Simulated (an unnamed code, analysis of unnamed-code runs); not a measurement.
# A defect in a sheet: V_Hf in monolayer HfS2, part 2 of 2

We look for the structure, spin, formation energy and gap states of neutral V_Hf in monolayer HfS2. Model: a cell of 27 host atoms with 1 Hf taken out.

unnamed code; plane-wave PAW DFT, PBEsol; supercells relaxed in a periodic cell with vacuum, the primitive cell and the final single points with the Coulomb interaction cut along the normal.

So far, gap on the k-mesh (eV): step 4 (band edges against the vacuum level) 1.09.

### Step 5. Relaxing the neutral defect

Level of this step: plane-wave PAW DFT, PBEsol, fully periodic cell with vacuum; relaxation of a defect in a monolayer at fixed charge, a uniform background where charged (unnamed code).

Atoms start from random displacements, so no symmetry is imposed. The relaxation runs in a plain periodic cell, 17 Å high against 33 Å with the cut-off, with 14 Å between the perfect sheet and its image; that is cheaper, but a defect with a dipole feels the field of its images there. Several total moments are run in turn (0 without spin polarisation, the others held), because an open shell can settle in more than one spin state.

Input file q0.relax/input.yaml:

```yaml
crystal:
  lattice:
    - [10.79132809, 0.0, 0.0]
    - [-5.39566405, 9.34556427, 0.0]
    - [0.0, 0.0, 17.0]
  atoms:
    - { symbol: Hf, position: [0.33333333, 0.33333333, 0.5] }
    - { symbol: S, position: [0.22222222, 0.11111111, 0.58503947] }
    - { symbol: S, position: [0.11111111, 0.22222222, 0.41496053] }
    - { symbol: Hf, position: [0.33333333, 0.66666667, 0.5] }
    - { symbol: S, position: [0.22222222, 0.44444444, 0.58503947] }
    - { symbol: S, position: [0.11111111, 0.55555556, 0.41496053] }
    - { symbol: Hf, position: [0.33333333, 1.0, 0.5] }
    - { symbol: S, position: [0.22222222, 0.77777778, 0.58503947] }
    - { symbol: S, position: [0.11111111, 0.88888889, 0.41496053] }
    - { symbol: Hf, position: [0.66666667, 0.33333333, 0.5] }
    - { symbol: S, position: [0.55555556, 0.11111111, 0.58503947] }
    - { symbol: S, position: [0.44444444, 0.22222222, 0.41496053] }
    - { symbol: S, position: [0.55555556, 0.44444444, 0.58503947] }
    - { symbol: S, position: [0.44444444, 0.55555556, 0.41496053] }
    - { symbol: Hf, position: [0.66666667, 1.0, 0.5] }
    - { symbol: S, position: [0.55555556, 0.77777778, 0.58503947] }
    - { symbol: S, position: [0.44444444, 0.88888889, 0.41496053] }
    - { symbol: Hf, position: [1.0, 0.33333333, 0.5] }
    - { symbol: S, position: [0.88888889, 0.11111111, 0.58503947] }
    - { symbol: S, position: [0.77777778, 0.22222222, 0.41496053] }
    - { symbol: Hf, position: [1.0, 0.66666667, 0.5] }
    - { symbol: S, position: [0.88888889, 0.44444444, 0.58503947] }
    - { symbol: S, position: [0.77777778, 0.55555556, 0.41496053] }
    - { symbol: Hf, position: [1.0, 1.0, 0.5] }
    - { symbol: S, position: [0.88888889, 0.77777778, 0.58503947] }
    - { symbol: S, position: [0.77777778, 0.88888889, 0.41496053] }
basis:
  ecutwfc: 420
  xc_grid: 2
hamiltonian:
  xc: pbesol
kpoints:
  mp_grid: { grid: [2, 2, 1] }
scf:
  occupations: { method: fixed }
  max_iter: 100
output:
  forces: true
relax:
  f_tol: 0.02
  max_steps: 80
  random_displacement: { amplitude: 0.03, seed: 9978 }
```

Started as:

```bash
$ dft run input.yaml --threads 4 --pin off --max-ram 10362MiB --backend cpu --events-out ev --progress --plain --runs-dir out
```

Numbers of over 12 decimals in the logs are rounded to 6 here.

The log of the run:

```text
[...]
Crystal: 26 atoms, lattice volume = 1714.468 Å³
Basis set: ecut = 420 eV, 33477 PW (Γ), exchange–correlation on 150×150×240 points (8 copies of the dense FFT grid, shifted against one another)
Bands: 190, of which v1, the nominal top of the filled ones, is band 158 counted from 1 (157 counted from 0)
Symmetry: 1 space group operations
k-points: 4
[...]
SCF iter   1: F=—  HF=-140744.933029 eV  |F-HF|=—  |Δ(HF+E_count)|=         —  Δρ=4.21e-3  dr2=7.10e-1  ethr=1.77e-3  ⟨swp⟩=5.2  Hψ=2708  notcnv=0  defer=120
[...]
SCF iter  11: F=-140744.819785 eV  HF=-140744.819783 eV  |F-HF|=1.31e-6  |Δ(HF+E_count)|=   3.53e-6  Δρ=1.61e-5  dr2=4.53e-6  ethr=3.16e-9  ⟨swp⟩=2.8  Hψ=2583  notcnv=0
SCF 1 converged in 11 iterations: F = -140744.819785 eV  dr2 = 4.53e-6
[...]
relax step   1: F+E_penalty+E_count = -140744.81978467 eV  Δ(F+E_penalty+E_count) = +0.000e0 eV  max|allowed force component| = 1.167e0 eV/Å  Δτ_max = 0.0000 Å  (11 SCF iters, dr2 threshold 1.00e-5 eV, accepted)
[...]
relax step   2: F+E_penalty+E_count = -140745.31428571 eV  Δ(F+E_penalty+E_count) = -4.945e-1 eV  max|allowed force component| = 3.535e-1 eV/Å  Δτ_max = 0.1949 Å  (7 SCF iters, dr2 threshold 8.51e-5 eV, accepted)
relax step   3: F+E_penalty+E_count = -140745.37662297 eV  Δ(F+E_penalty+E_count) = -6.234e-2 eV  max|allowed force component| = 4.892e-2 eV/Å  Δτ_max = 0.0511 Å  (8 SCF iters, dr2 threshold 7.81e-6 eV, accepted)
relax step   4: F+E_penalty+E_count = -140745.37866421 eV  Δ(F+E_penalty+E_count) = -2.041e-3 eV  max|allowed force component| = 2.419e-2 eV/Å  Δτ_max = 0.0068 Å  (8 SCF iters, accepted)
[...]
relax step   5: F+E_penalty+E_count = -140745.37992092 eV  Δ(F+E_penalty+E_count) = -1.257e-3 eV  max|allowed force component| = 1.536e-2 eV/Å  Δτ_max = 0.0135 Å  (8 SCF iters, accepted)
SCF converged after 8 iterations
Free energy (F): -140745.379921 eV
[...]
Internal energy: -140745.379921 eV  (E = F + TS)
E sigma→0 (E₀):  -140745.379921 eV
Fermi energy:    -1.670479 eV
[...]
--- Forces (eV/Å), atoms counted from 1 ---
  atom   1  Hf    -0.00360119    -0.00686441    -0.00222249
  atom   2  S      0.00637006    -0.00763670     0.00954376
  atom   3  S     -0.01497490     0.01419430    -0.01111389
  atom   4  Hf    -0.00925643    -0.00088581    -0.00059939
  atom   5  S     -0.00688568    -0.00239757    -0.00306734
  atom   6  S     -0.00269733    -0.01535594     0.00094719
  atom   7  Hf    -0.00681095     0.00623340    -0.00959145
  atom   8  S      0.00013355     0.00467070     0.00599283
  atom   9  S      0.01017702     0.00047089     0.00505231
  atom  10  Hf     0.00181485    -0.01230605    -0.00791535
  atom  11  S      0.00089223    -0.00595240     0.00936943
  atom  12  S      0.00003576    -0.00318662     0.00192630
  atom  13  S     -0.00443920     0.01053807     0.00134450
  atom  14  S      0.01273795     0.00053405     0.00114047
  atom  15  Hf    -0.00224556     0.01096012     0.00585450
  atom  16  S      0.00801271    -0.00558585     0.00119160
  atom  17  S     -0.00680824    -0.00261692     0.00720556
  atom  18  Hf     0.00429091    -0.00299718    -0.01433158
  atom  19  S     -0.00508756     0.00436625    -0.00334622
  atom  20  S      0.00878144     0.01262673    -0.00140491
  atom  21  Hf     0.01224887     0.00198121    -0.00457528
  atom  22  S      0.00737328    -0.00159420    -0.00167879
  atom  23  S     -0.00463894     0.00627308     0.00215428
  atom  24  Hf     0.00769939     0.00929377    -0.00031565
  atom  25  S     -0.01259239    -0.00496642     0.00509474
  atom  26  S     -0.00054372    -0.00979853     0.00316673
  max |Σ_I F_I| component: 1.78e-4 eV/Å
--- Relaxed structure (5 steps of the walk, 5 accepted, 0 SCFs on fresh bases) ---
  F+E_penalty+E_count = -140745.37992092 eV   max|allowed force component| = 1.536e-2 eV/Å
  atoms:
    - { symbol: Hf, position: [0.334188, 0.333577, 0.499913] }
    - { symbol: S, position: [0.222721, 0.110316, 0.587574] }
    - { symbol: S, position: [0.110789, 0.222319, 0.412351] }
    - { symbol: Hf, position: [0.334251, 0.666382, 0.500100] }
    - { symbol: S, position: [0.218949, 0.442236, 0.585536] }
    - { symbol: S, position: [0.111012, 0.554025, 0.412237] }
    - { symbol: Hf, position: [0.333458, 0.999518, 0.501527] }
    - { symbol: S, position: [0.222461, 0.778173, 0.587648] }
    - { symbol: S, position: [0.115157, 0.890503, 0.414453] }
    - { symbol: Hf, position: [0.666790, 0.332970, 0.500100] }
    - { symbol: S, position: [0.554592, 0.110310, 0.587832] }
    - { symbol: S, position: [0.442827, 0.217987, 0.414599] }
    - { symbol: S, position: [0.555331, 0.442759, 0.577095] }
    - { symbol: S, position: [0.441807, 0.553912, 0.422085] }
    - { symbol: Hf, position: [0.666640, 0.999072, 0.500241] }
    - { symbol: S, position: [0.554493, 0.778701, 0.577891] }
    - { symbol: S, position: [0.442944, 0.890502, 0.414623] }
    - { symbol: Hf, position: [1.000250, 0.332939, 0.498910] }
    - { symbol: S, position: [0.891120, 0.114299, 0.585557] }
    - { symbol: S, position: [0.778920, 0.222037, 0.412430] }
    - { symbol: Hf, position: [1.000235, 0.666172, 0.499659] }
    - { symbol: S, position: [0.891004, 0.442425, 0.585448] }
    - { symbol: S, position: [0.778626, 0.554120, 0.422717] }
    - { symbol: Hf, position: [1.000043, 0.999537, 0.499840] }
    - { symbol: S, position: [0.888643, 0.776937, 0.575923] }
    - { symbol: S, position: [0.778725, 0.890235, 0.422728] }
```

Wall time 61 s (4 threads of Intel Xeon Platinum 8488C (Sapphire Rapids), shared host); peak memory 5.5 GiB.

In the next tables energies count from the displaced start, and moves from the positions in the input.

Step by step:

```
step  energy less that of the first step (eV)  largest force component (eV/Å)
   1                                   0.0000                          1.1671
   2                                  -0.4945                          0.3535
   3                                  -0.5568                          0.0489
   4                                  -0.5589                          0.0242
   5                                  -0.5601                          0.0154
```

The atoms that moved most (Å, from the sites as typed, ahead of the random displacement, the mean shift of all atoms taken out):

```csv
atom,dx,dy,dz,length
S25,-0.002,-0.004,-0.154,0.154
S13,0.003,-0.012,-0.134,0.135
S26,0.000,0.017,0.133,0.134
S23,0.013,-0.009,0.133,0.134
S14,-0.023,-0.011,0.122,0.124
S16,-0.020,0.013,-0.121,0.123
S11,-0.010,-0.003,0.048,0.049
S6,0.004,-0.010,-0.046,0.047
```

The relaxed structure:

```xyz
26
Lattice="10.7913 0.0000 0.0000 -5.3957 9.3456 0.0000 0.0000 0.0000 17.0000" Properties=species:S:1:pos:R:3
Hf    1.8065    3.1175    8.4985
S     1.8082    1.0310    9.9888
S    -0.0040    2.0777    7.0100
Hf    0.0114    6.2277    8.5017
S    -0.0234    4.1329    9.9541
S    -1.7914    5.1777    7.0080
Hf   -1.7946    9.3411    8.5260
S    -1.7981    7.2725    9.9900
S    -3.5622    8.3223    7.0457
Hf    5.3990    3.1118    8.5017
S     5.3896    1.0309    9.9931
S     3.6025    2.0372    7.0482
S     3.6038    4.1378    9.8106
S     1.7790    5.1766    7.1754
Hf    1.8033    9.3369    8.5041
S     1.7821    7.2774    9.8241
S    -0.0249    8.3222    7.0486
Hf    8.9976    3.1115    8.4815
S     8.9996    1.0682    9.9545
S     7.2075    2.0751    7.0113
Hf    7.1994    6.2258    8.4942
S     7.2279    4.1347    9.9526
S     5.4126    5.1786    7.1862
Hf    5.3986    9.3412    8.4973
S     5.3975    7.2609    9.7907
S     3.6001    8.3198    7.1864
```

Neighbours of the ideal centre at the end:

```csv
atom,distance (Å)
S25,2.443
S26,2.468
S13,2.469
S23,2.476
S16,2.479
S14,2.484
Hf4,3.586
Hf15,3.587
Hf1,3.591
Hf24,3.595
Hf10,3.602
Hf21,3.602
```

All neutral relaxations:

| moment (μB) | filling | outcome | structures computed | largest displacement from the input (Å) | added thickness (Å) | time |
| --- | --- | --- | --- | --- | --- | --- |
| 0 | fixed | converged | 5 | 0.15 | 0.09 | 61 s |
| 2 | smeared | converged | 12 | 0.24 | 0.10 | 8.4 min |

With the common shift of the atoms taken out, the largest displacement is 0.15 Å, and the sheet with its defect is 0.09 Å thicker than the perfect one.

### Step 6. Energies and states on the vacuum scale

Single points with the cut-off give energies without the images along the normal, and levels against the vacuum; the images in the plane remain.

The cell differs from the one that the last finished run ended in (c 17.000 → 33.000 Å).

Input file q0.point.pbesol/input.yaml:

```yaml
crystal:
  lattice:
    - [10.79132809, 0.0, 0.0]
    - [-5.39566405, 9.34556427, 0.0]
    - [0.0, 0.0, 33.0]
  atoms:
    - { symbol: Hf, position: [0.3341878, 0.33357702, 0.49995527] }
    - { symbol: S, position: [0.22272089, 0.11031584, 0.54511372] }
[... 10 atom lines left out ...]
    - { symbol: S, position: [0.55533086, 0.44275916, 0.53971568] }
    - { symbol: S, position: [0.44180678, 0.55391155, 0.45986191] }
[... 1 atom line left out ...]
    - { symbol: S, position: [0.55449314, 0.77870104, 0.54012558] }
[... 6 atom lines left out ...]
    - { symbol: S, position: [0.77862611, 0.55412042, 0.46018758] }
[... 1 atom line left out ...]
    - { symbol: S, position: [0.88864272, 0.77693717, 0.53911187] }
    - { symbol: S, position: [0.77872515, 0.89023542, 0.46019314] }
  periodic: [true, true, false]
basis:
  ecutwfc: 420
  xc_grid: 2
hamiltonian:
  xc: pbesol
kpoints:
  mp_grid: { grid: [2, 2, 1] }
scf:
  occupations: { method: fixed }
  max_iter: 100
output:
  forces: true
  eigenvalues: true
  eigenstates: { localisation: true }
  populations: true
  dos: { e_range: [-4, 4], de: 0.05, method: smearing }
checkpoint:
  write: "../q0.point.pbesol.run"
  compress: false
  write_wavefunctions: false
  write_every: 100000
```

The log of the run:

```text
[...]
Crystal: 26 atoms, lattice volume = 3328.085 Å³
Basis set: ecut = 420 eV, 64971 PW (Γ), exchange–correlation on 150×150×450 points (8 copies of the dense FFT grid, shifted against one another)
Bands: 190, of which v1, the nominal top of the filled ones, is band 158 counted from 1 (157 counted from 0)
Symmetry: 1 space group operations
[...]
k-points: 4
[...]
SCF iter   1: F=—  HF=-140745.490706 eV  |F-HF|=—  |Δ(HF+E_count)|=         —  Δρ=2.98e-3  dr2=5.96e-1  ethr=1.77e-3  ⟨swp⟩=6.0  Hψ=3386  notcnv=0  defer=120
[...]
SCF iter  13: F=-140745.379918 eV  HF=-140745.379918 eV  |F-HF|=1.54e-8  |Δ(HF+E_count)|=   2.86e-8  Δρ=1.05e-6  dr2=9.16e-8  ethr=3.16e-11  ⟨swp⟩=25.0  Hψ=7151  notcnv=0
SCF 1 converged in 13 iterations: F = -140745.379918 eV  dr2 = 9.16e-8
[...]
SCF converged after 13 iterations
Free energy (F): -140745.379918 eV
[...]
Internal energy: -140745.379918 eV  (E = F + TS)
E sigma→0 (E₀):  -140745.379918 eV
Fermi energy:    -6.662909 eV
[...]
--- Forces (eV/Å), atoms counted from 1 ---
  atom   1  Hf    -0.00360433    -0.00690744    -0.00225062
  atom   2  S      0.00638626    -0.00764808     0.00955575
  [... 1 atom left out ...]
  atom   4  Hf    -0.00925400    -0.00082290    -0.00056753
  [... 8 atoms left out ...]
  atom  13  S     -0.00443682     0.01056680     0.00134772
  atom  14  S      0.01276464     0.00053130     0.00115135
  atom  15  Hf    -0.00228755     0.01092097     0.00587650
  atom  16  S      0.00801500    -0.00557889     0.00119656
  [... 6 atoms left out ...]
  atom  23  S     -0.00459482     0.00624170     0.00216394
  atom  24  Hf     0.00773676     0.00929074    -0.00034614
  atom  25  S     -0.01261267    -0.00496127     0.00509941
  atom  26  S     -0.00052557    -0.00981138     0.00317959
  max |Σ_I F_I| component: 1.96e-4 eV/Å
--- Band table (eV) ---
[...]
[... further k-points left out ...]
  ° read free of the cell's end (the report's vacuum.weakly_bound_levels)
--- Löwdin populations: 26 sites ---
  site symbol       q [e]
     0     Hf     25.3459
     1      S      6.2652
  [... 1 atom left out ...]
     3     Hf     25.3464
  [... 8 atoms left out ...]
    12      S      6.1553
    13      S      6.1565
    14     Hf     25.3470
    15      S      6.1575
  [... 6 atoms left out ...]
    22      S      6.1524
    23     Hf     25.3474
    24      S      6.1516
    25      S      6.1532
  spilling = 0.003924 (of n_electrons = 316.000000)
```

Wall time 79 s (4 threads); peak memory 7.2 GiB; 5.1 min of CPU time.

With the cut-off the largest force on the relaxed structure is 0.023 eV/Å, so the structure stays at rest.

States next to the filling edge at the first k-point, on the run's own zero (eigenstates.tsv). The participation number counts the atoms that a state is spread over, of 26; bands count from 0.

```
spin  band  energy (eV)  occupation  participation  largest share on  share
both   152       -7.189        2.00           15.3                S5   0.13
both   153       -7.170        2.00           15.5                S6   0.11
both   154       -7.168        2.00           15.5                S3   0.14
both   155       -6.729        2.00            7.3               S14   0.19
both   156       -6.666        2.00            8.1               S23   0.21
both   157       -6.663        2.00            7.9               S25   0.26
both   158       -6.207        0.00           19.5               S25   0.07
both   159       -6.205        0.00           19.5               S23   0.07
both   160       -4.914        0.00           16.6              Hf18   0.11
both   161       -4.913        0.00           16.3               Hf7   0.11
both   162       -4.902        0.00           18.6              Hf18   0.10
```

Under PBEsol at the first k-point of a 2×2×1 Γ-centred mesh, the highest filled state is spread over 8 of 26 atoms, and the lowest empty one, 0.46 eV above it, is spread over 20 of 26 atoms.

Löwdin populations of the atoms near the centre, and their excess over far atoms of the same element, which can also hold differences between inequivalent host sites (the log counts sites from 0):

| atom | distance from the centre (Å) | electrons | excess |
| --- | --- | --- | --- |
| S25 | 2.44 | 6.152 | -0.108 |
| S26 | 2.47 | 6.153 | -0.107 |
| S13 | 2.47 | 6.155 | -0.104 |
| S23 | 2.48 | 6.152 | -0.107 |
| S16 | 2.48 | 6.157 | -0.102 |
| S14 | 2.48 | 6.156 | -0.103 |
| Hf4 | 3.59 | 25.346 | 0.027 |
| Hf15 | 3.59 | 25.347 | 0.028 |

Formation energy from total energies, with Hf (hcp) as references:

| total moment (μB) | formation energy (eV) |
| --- | --- |
| 0 | 9.33 |
| 2 | 9.41 |

At the limits that the elements set: 9.33 eV (Hf-rich) and 4.59 eV (S-rich); other compounds of these elements are not counted.

### Step 7. Summary of results

```yaml
valence_top_of_the_perfect_sheet_below_vacuum: 6.29 eV
gap_of_the_perfect_sheet_pbesol: 1.09 eV
largest_displacement_common_shift_taken_out: 0.15 Å
atoms_nearest_to_the_centre: S 2.44, S 2.47, S 2.47, S 2.48, S 2.48, S 2.48 Å
formation_energy_elements_as_references_pbesol: 9.33 eV
moment_of_the_lowest_state_among_those_obtained: 0 μB
levels_over_0p1_ev_inside_the_gap_on_about_a_quarter_of_the_atoms_or_fewer: 0
```

What this shows: Under PBEsol the neutral defect costs 9.33 eV against the perfect sheet and the elements' reference phases, lowest with the moment held at 0 μB; the state with 2 μB lies 0.09 eV higher. At the first k-point no level inside the gap and clear of its edges is confined to about a quarter of the atoms or fewer. At the first k-point spread-out states at the valence top lack 4.0 electrons: the defect takes electrons from the sheet's band, as a shallow acceptor does. The energy depends on the cell's size and k-points through band filling. Keep in mind: the images lie 10.8 Å apart in the plane; semilocal functionals make the gap too small and spread bound carriers; Kohn–Sham levels are not transition levels, and excitons, strong in sheets, are left out; spin–orbit coupling, which matters for the heavy atoms here, is left out; a free-standing sheet, no substrate.

[Logs are printed without paths, hosts, clocks, repeated set-up lines and the standing remarks that a program may print on its own settings, such as how far it seeks lower states.]

[Hosts, paths, dates, database ids (printed as entryN), source tags and the programs' standing remarks are cut or masked in the printed files.]

[Maps of the electrostatic potential energy from the unnamed code leave out the sawtooth potential of an applied field or a dipole correction, so their vacuum need not be flat.]
